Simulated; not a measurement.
Records of electronic-structure calculations.

## SrCl2 (Fm-3m): from the cell to its phonons

It takes space group Fm-3m (No. 225, cubic). The conventional cell has a = 6.799 Å, b = 6.799 Å, c = 6.799 Å, α = 90.00°, β = 90.00°, γ = 90.00°. Nearest to Sr lie 8 Cl at 2.94 Å. Nearest to Cl lie 4 Sr at 2.94 Å. Farther neighbours and most contacts between anions are not listed.

```xyz
3
Lattice="0.0000 3.3996 3.3996 3.3996 0.0000 3.3996 3.3996 3.3996 0.0000" Properties=species:S:1:pos:R:3 pbc="T T T"
Sr    0.0000    0.0000    0.0000
Cl    1.6998    1.6998    1.6998
Cl    5.0994    5.0994    5.0994
```

```
method                                                  : DFT LDA, scalar-relativistic, plane waves, norm-conserving pseudopotentials
program                                                 : unnamed code
settings of one run                                     : cutoff 925.187 eV, 6×6×6 k-mesh, 2×2×2 q-mesh, fixed occupations
cost                                                    : 4 runs, 2.6 min in all on 4 threads of Arm Neoverse V1, shared host (the runs of this entry)
notes                                                   : The program’s warnings: phonon interpolation lacks quadrupole term. The program warns that the interpolation holds no quadrupole term, so branches close to Γ can be off in this crystal. With the macroscopic field of the longitudinal modes the top of the zone-centre spectrum lies at 236 cm⁻¹, against 192 cm⁻¹ without it. These are harmonic frequencies at zero temperature: anharmonic shifts, linewidths and thermal expansion are left out.
space group after relaxation (within 0.01 Å)            : Fm-3m
volume per atom                                         : 26.2 Å³
gap on the k-mesh                                       : 5.10 eV
highest optical mode at the zone centre (no LO-TO term) : 192 cm⁻¹
top of the zone-centre spectrum with the field          : 236 cm⁻¹
lowest optical zone-centre mode                         : 155 cm⁻¹
mean high-frequency dielectric constant                 : 3.13
mean static dielectric constant                         : 7.23
largest Born charge (third of the trace)                : 2.49 e
lowest mode on the q mesh (acoustic modes at Γ apart)   : 69.1 cm⁻¹
highest frequency on the path or at a solved wavevector : 236 cm⁻¹
zero-point energy per atom                              : 26.7 meV
heat capacity at 300 K                                  : 23.9 J/(mol atoms K)
vibrational entropy at 300 K                            : 36.6 J/(mol atoms K)
Debye temperature (second moment)                       : 282 K
imaginary modes on the 2×2×2 q mesh                     : none
```

The structure is a minimum as far as tested: no mode is imaginary at the 3 irreducible wavevectors of the 2×2×2 mesh, and the softest away from the acoustic zeros lies at 69 cm⁻¹. Without the field, the optical modes at Γ span 155 to 192 cm⁻¹.

[Logs are printed without paths, hosts, clocks, repeated set-up lines and the standing remarks that a program may print on its own settings, such as how far it seeks lower states.]

[Hosts, paths, dates, database ids (printed as entryN), source tags and the programs' standing remarks are cut or masked in the printed files.]
